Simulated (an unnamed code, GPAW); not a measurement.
# Second-order optical response of TlSe (model structure)

How strongly does TlSe (model structure) double the frequency of light? The cell was made here by substitution or stacking, whether or not such a phase is known. The cell is first relaxed with the unnamed code.

Calculated with GPAW 26.7.0; DFT, RPBE, plane-wave PAW (GPAW data sets), scalar-relativistic, independent-particle second-harmonic generation.

Report form: the programs' logs are mostly left out.

**1. The structure**

The cell holds 4 atoms: 2 Tl and 2 Se. Cell: a = 4.089 Å, b = 4.089 Å, c = 34.524 Å, α = 90.0°, β = 90.0°, γ = 120.0°. All In replaced by Tl in a single layer of InSe. Vacuum lies along c. The height across the vacuum is the one that the program set for its solve, not the one typed.

**2. Relaxation**

Spectra hang on bond lengths, so the cell is first brought to its minimum.

This step: DFT, RPBE, plane-wave PAW, default files, scalar-relativistic, relaxation (unnamed code).

The input, input.yaml:

```yaml
crystal:
  lattice:
    - [4.0890384365, 0.0, 0.0]
    - [-2.0445192182, 3.541211163, 0.0]
    - [0.0, 0.0, 21.30730456]
  atoms:
    - { symbol: Tl, position: [0.0, 0.0, 0.56624279] }
    - { symbol: Tl, position: [0.0, 0.0, 0.43375721] }
    - { symbol: Se, position: [0.3333333333, 0.6666666667, 0.62582535] }
    - { symbol: Se, position: [0.3333333333, 0.6666666667, 0.37417465] }
  periodic: [true, true, false]
kpoints:
  mp_grid: { grid: [6, 6, 1] }
scf:
  occupations: { method: fermi_dirac, width: 0.05 }
hamiltonian:
  xc: rpbe
output:
  forces: true
  stress: true
relax:
  f_tol: 0.02
  max_steps: 50
  cell: {}
```

Run with:

```
$ dft run input.yaml --threads 1 --pin off --max-ram 4096MiB --backend cpu --events-out ev --progress --plain --runs-dir out
```

The job ended after 46 s (1 thread of Arm Neoverse V2, shared host; peak memory 0.6 GiB).

With the open boundary the program solves in a cell lengthened to 34.5 Å along the normal; volumes below are of that cell.

The steps of the relaxation:

```csv
step,energy less that of the first step (eV),largest force component (eV/Å),volume (Å³)
1,0.0000,0.7914,499.91
2,-0.1834,0.4651,517.94
3,-0.2562,0.0488,538.59
4,-0.2763,0.0181,558.66
5,-0.2772,0.0046,563.86
6*,-0.2796,0.0050,563.86
```

Relaxation steps marked * repeat the geometry before them on a plane-wave basis chosen anew for their cell, so energy and pressure can jump there.

Forces are held to the 12 operations that the run works with; a distortion that breaks them can't arise in this run.

```csv
cell as run,before,after,change
a (Å),4.089,4.343,+6.2 %
b (Å),4.089,4.343,+6.2 %
```

The atoms that moved most (Å, along periodic axes as changes of fractional coordinates times the final cell, across vacuum about the mean position):

```csv
atom,dx,dy,dz,length
Tl2,0.000,0.000,-0.075,0.075
Tl1,0.000,0.000,0.075,0.075
Se3,0.000,0.000,0.064,0.064
Se4,0.000,0.000,-0.064,0.064
```

Final coordinates:

```xyz
4
Lattice="4.3427 0.0000 0.0000 -2.1713 3.7609 0.0000 0.0000 0.0000 34.5240" Properties=species:S:1:pos:R:3
Tl    0.0000    0.0000   12.1400
Tl    0.0000    0.0000    9.1673
Se    0.0000    2.5072   13.3983
Se    0.0000    2.5072    7.9090
```

The relaxation ends with a largest force component of 0.005 eV/Å.

**3. Ground state**

First the ground state: is it a metal or has it a gap?

This step: DFT, RPBE, plane-wave PAW (GPAW data sets), scalar-relativistic, ground state (GPAW 26.7.0).

The cell differs from the one that the last finished run ended in (c 34.524 → 21.307 Å).

The input, gs.py:

```python
from ase import Atoms
from ase.dft.bandgap import bandgap
from gpaw import GPAW, PW, FermiDirac

atoms = Atoms(['Tl', 'Tl', 'Se', 'Se'],
              cell=[[4.342683596892, -0.000000000029, 0.000000000000],
                    [-2.171341798421, 3.760874315521, 0.000000000000],
                    [0.000000000000, 0.000000000000, 21.307304560000]],
              scaled_positions=[[0.000000000000, 1.000000000000, 0.569758188100],
                                [0.000000000000, 1.000000000000, 0.430241811900],
                                [0.333333333333, 0.666666666667, 0.628810907700],
                                [0.333333333333, 0.666666666667, 0.371189092300]],
              pbc=[True, True, False])
atoms.calc = GPAW(mode=PW(400), xc='RPBE', kpts={'size': (6, 6, 1), 'gamma': True},
                  occupations=FermiDirac(0.05), maxiter=150, txt='gs.txt')
print('energy (eV)', atoms.get_potential_energy())
print('Fermi level (eV)', atoms.calc.get_fermi_level())
print('valence electrons', atoms.calc.get_number_of_electrons())
print('gap (eV)', bandgap(atoms.calc, output=None)[0])
print('direct gap (eV)', bandgap(atoms.calc, direct=True, output=None)[0])
atoms.calc.write('gs.gpw')
```

Run with:

```
$ OMP_NUM_THREADS=1 python gs.py
```

This step gave:

```
energy                 : -11.28 eV
Fermi energy           : -1.973 eV
gap on the k-mesh      : 0.3418 eV
direct gap on the mesh : 0.4315 eV
electrons              : 38
```

There is a gap, 0.34 eV on this mesh (points off the mesh can give less).

**4. Momentum matrix elements**

First the matrix elements, on the mesh without point-group folding.

This step: DFT, RPBE, plane-wave PAW (GPAW data sets), scalar-relativistic, bands at fixed density, momentum matrix elements (GPAW 26.7.0).

The input, nlo.py:

```python
from ase.dft.bandgap import bandgap
from gpaw import GPAW, FermiDirac
from gpaw.nlopt.matrixel import make_nlodata

calc = GPAW('gs.gpw').fixed_density(kpts={'size': (18, 18, 1), 'gamma': True}, nbands=41, convergence={'bands': 35},
                                    occupations=FermiDirac(0.001), symmetry={'point_group': False, 'time_reversal': True}, txt='nlo.txt')
print('gap (eV)', bandgap(calc, output=None)[0])
print('direct gap (eV)', bandgap(calc, direct=True, output=None)[0])
print('top band over the Fermi level (eV)', min(calc.get_eigenvalues(kpt=k)[34] for k in range(len(calc.get_ibz_k_points()))) - calc.get_fermi_level())
calc.write('nlo.gpw', mode='all')
make_nlodata('nlo.gpw', ni=7, nf=35).write('mml.npz')
```

Run with:

```
$ OMP_NUM_THREADS=1 python nlo.py
```

**5. Second-harmonic generation**

χ(2) couples two photons to one and vanishes in a crystal with a centre of inversion.

This step: DFT, RPBE, plane-wave PAW (GPAW data sets), scalar-relativistic, independent-particle second-harmonic generation (GPAW 26.7.0).

The input, shg.py:

```python
import numpy as np
from gpaw.mpi import world
from gpaw.nlopt.basic import NLOData
from gpaw.nlopt.shg import get_shg

nlodata = NLOData.load('mml.npz', comm=world)
w = np.linspace(0.05, 6, 121)
for pol in ['xxy']:
    x = get_shg(nlodata, freqs=w, eta=0.1, pol=pol, eshift=0, gauge='lg', out_name=f'shg_{pol}.npy')
    np.savetxt(f'shg_{pol}.txt', np.c_[w, x[1].real * 1e12, x[1].imag * 1e12], fmt='%.5g', header='eV, Re and Im chi(2) in pm/V')
```

Run with:

```
$ OMP_NUM_THREADS=1 python shg.py
```

Numbers from this step:

```
largest chi(2) component at low energy : 651.3 nm pm/V
largest chi(2) at a resonance          : 1208 nm pm/V
```

|χ(2)(−2ω;ω,ω)|, xxy against pump photon energy:

pump photon energy (eV), |χ(2)(−2ω;ω,ω)|, xxy (nm pm/V) and a bar:
```
      0.2        718 ###################
      0.4       1028 ###########################
      0.6       1139 ##############################
      0.8        799 #####################
      1.0        559 ##############
      1.2        364 #########
      1.4        478 ############
      1.6        366 #########
      1.8        207 #####
      2.0        496 #############
      2.2        500 #############
      2.4        536 ##############
      2.6        602 ################
      2.8        439 ###########
      3.0        243 ######
      3.2        123 ###
      3.4        135 ###
      3.6        143 ###
      3.8        209 #####
      4.0        140 ###
      4.2         40 
      4.4        206 #####
      4.6        139 ###
      4.8        224 #####
      5.0         54 #
      5.2         39 
      5.4         28 
      5.6         41 
      5.8         29 
      6.0         23
```

**6. Shift current**

Without inversion, absorption moves charge within the cell, which gives a direct current under uniform light.

This step: DFT, RPBE, plane-wave PAW (GPAW data sets), scalar-relativistic, independent-particle shift current (GPAW 26.7.0).

The input, shift.py:

```python
import numpy as np
from gpaw.mpi import world
from gpaw.nlopt.basic import NLOData
from gpaw.nlopt.shift import get_shift

nlodata = NLOData.load('mml.npz', comm=world)
w = np.linspace(0.0, 8, 121)
for pol in ['xxy']:
    x = get_shift(nlodata, freqs=w, eta=0.1, pol=pol, eshift=0, Etol=0.01, out_name=f'shift_{pol}.npy')
    np.savetxt(f'shift_{pol}.txt', np.c_[w, x[1].real * 1e6], fmt='%.5g', header='eV, sigma in uA/V^2')
```

Run with:

```
$ OMP_NUM_THREADS=1 python shift.py
```

Numbers from this step:

```
largest shift conductivity in size : 33.64 nm uA/V²
```

Shift-current conductivity, xxy against photon energy:

photon energy (eV), shift-current conductivity, xxy (nm uA/V²) and a bar from the least value:
```
      0.0        0.0 ##############
      0.2        0.4 ###############
      0.4        0.9 ###############
      0.6        1.9 ###############
      0.8        5.3 #################
      1.0       16.4 ######################
      1.2       27.3 ###########################
      1.4       26.5 ###########################
      1.6       19.4 #######################
      1.8       25.7 ##########################
      2.0       17.8 #######################
      2.2        1.4 ###############
      2.4      -31.1 
      2.6      -10.9 #########
      2.8       -7.1 ###########
      3.0       -0.7 ##############
      3.2        9.2 ###################
      3.4       11.0 ####################
      3.6       17.9 #######################
      3.8       18.1 #######################
      4.0       32.2 #############################
      4.2       18.5 #######################
      4.4       28.5 ############################
      4.6       20.3 ########################
      4.8       28.5 ############################
      5.0       33.6 ##############################
      5.2       29.7 ############################
      5.4       18.4 #######################
      5.6       18.3 #######################
      5.8       23.6 #########################
      6.0       14.2 #####################
      6.2        8.9 ###################
      6.4       -0.4 ##############
      6.6       -2.3 #############
      6.8        3.6 ################
      7.0        4.1 ################
      7.2        2.3 ###############
      7.4        0.9 ###############
      7.6        0.8 ###############
      7.8        1.3 ###############
      8.0        2.4 ################
```

**7. Broadening in the shift current, 0.2 eV**

Only the lines' width or shape changes, not the transitions.

The input, shift.py:

```python
import numpy as np
from gpaw.mpi import world
from gpaw.nlopt.basic import NLOData
from gpaw.nlopt.shift import get_shift

nlodata = NLOData.load('mml.npz', comm=world)
w = np.linspace(0.0, 8, 121)
for pol in ['xxy']:
    x = get_shift(nlodata, freqs=w, eta=0.2, pol=pol, eshift=0, Etol=0.01, out_name=f'shift_{pol}.npy')
    np.savetxt(f'shift_{pol}.txt', np.c_[w, x[1].real * 1e6], fmt='%.5g', header='eV, sigma in uA/V^2')
```

Run with:

```
$ OMP_NUM_THREADS=1 python shift.py
```

Read-outs, printed or worked out from the files:

| Property | Result |
| --- | --- |
| largest shift conductivity in size | 27.99 nm uA/V² |

Shift-current conductivity, xxy against photon energy:

```csv
photon energy (eV),"shift-current conductivity, xxy (nm uA/V²)"
0.0,0
0.5,2.31
1.0,15.4
1.5,20.7
2.0,14.0
2.5,-12.9
3.0,0.993
3.5,13.8
4.0,25.1
4.5,22.8
5.0,28.0
5.5,19.0
6.0,13.5
6.5,1.30
7.0,3.52
7.5,1.49
8.0,1.95
```

**8. Results**

| Property | Result |
| --- | --- |
| largest chi(2) component at low energy (second-harmonic generation, xxy) | 651 nm pm/V |
| largest shift conductivity in size (shift current) | 33.6 nm uA/V² |
| largest shift conductivity in size (broadening in the shift current, 0.2 eV) | 28.0 nm uA/V² |

What this shows: The largest component at low energy is 651 nm pm/V; the highest resonance of the components run reaches 1208 nm pm/V on the program's fine grid, a height that hangs on mesh and broadening. Heights and fine structure depend on the k-mesh and the broadening typed. These are independent-particle sums without local fields or excitons, and a gap that is too small makes χ(2) too large. The scripts print values over the cell's volume; the tables give them times the cell height, 2.13 nm. Spin-orbit coupling is left out although heavy atoms are present. Besides steps told in other documents, this task had 1 step that the program refused or didn't finish; those not told in a step above aren't shown.

[Machine, clock and banner lines and Python warnings are left out of the logs.]

[Logs are printed without paths, hosts, clocks, repeated set-up lines and the standing remarks that a program may print on its own settings, such as how far it seeks lower states.]

[Hosts, paths, dates, database ids (printed as entryN), source tags and the programs' standing remarks are cut or masked in the printed files.]
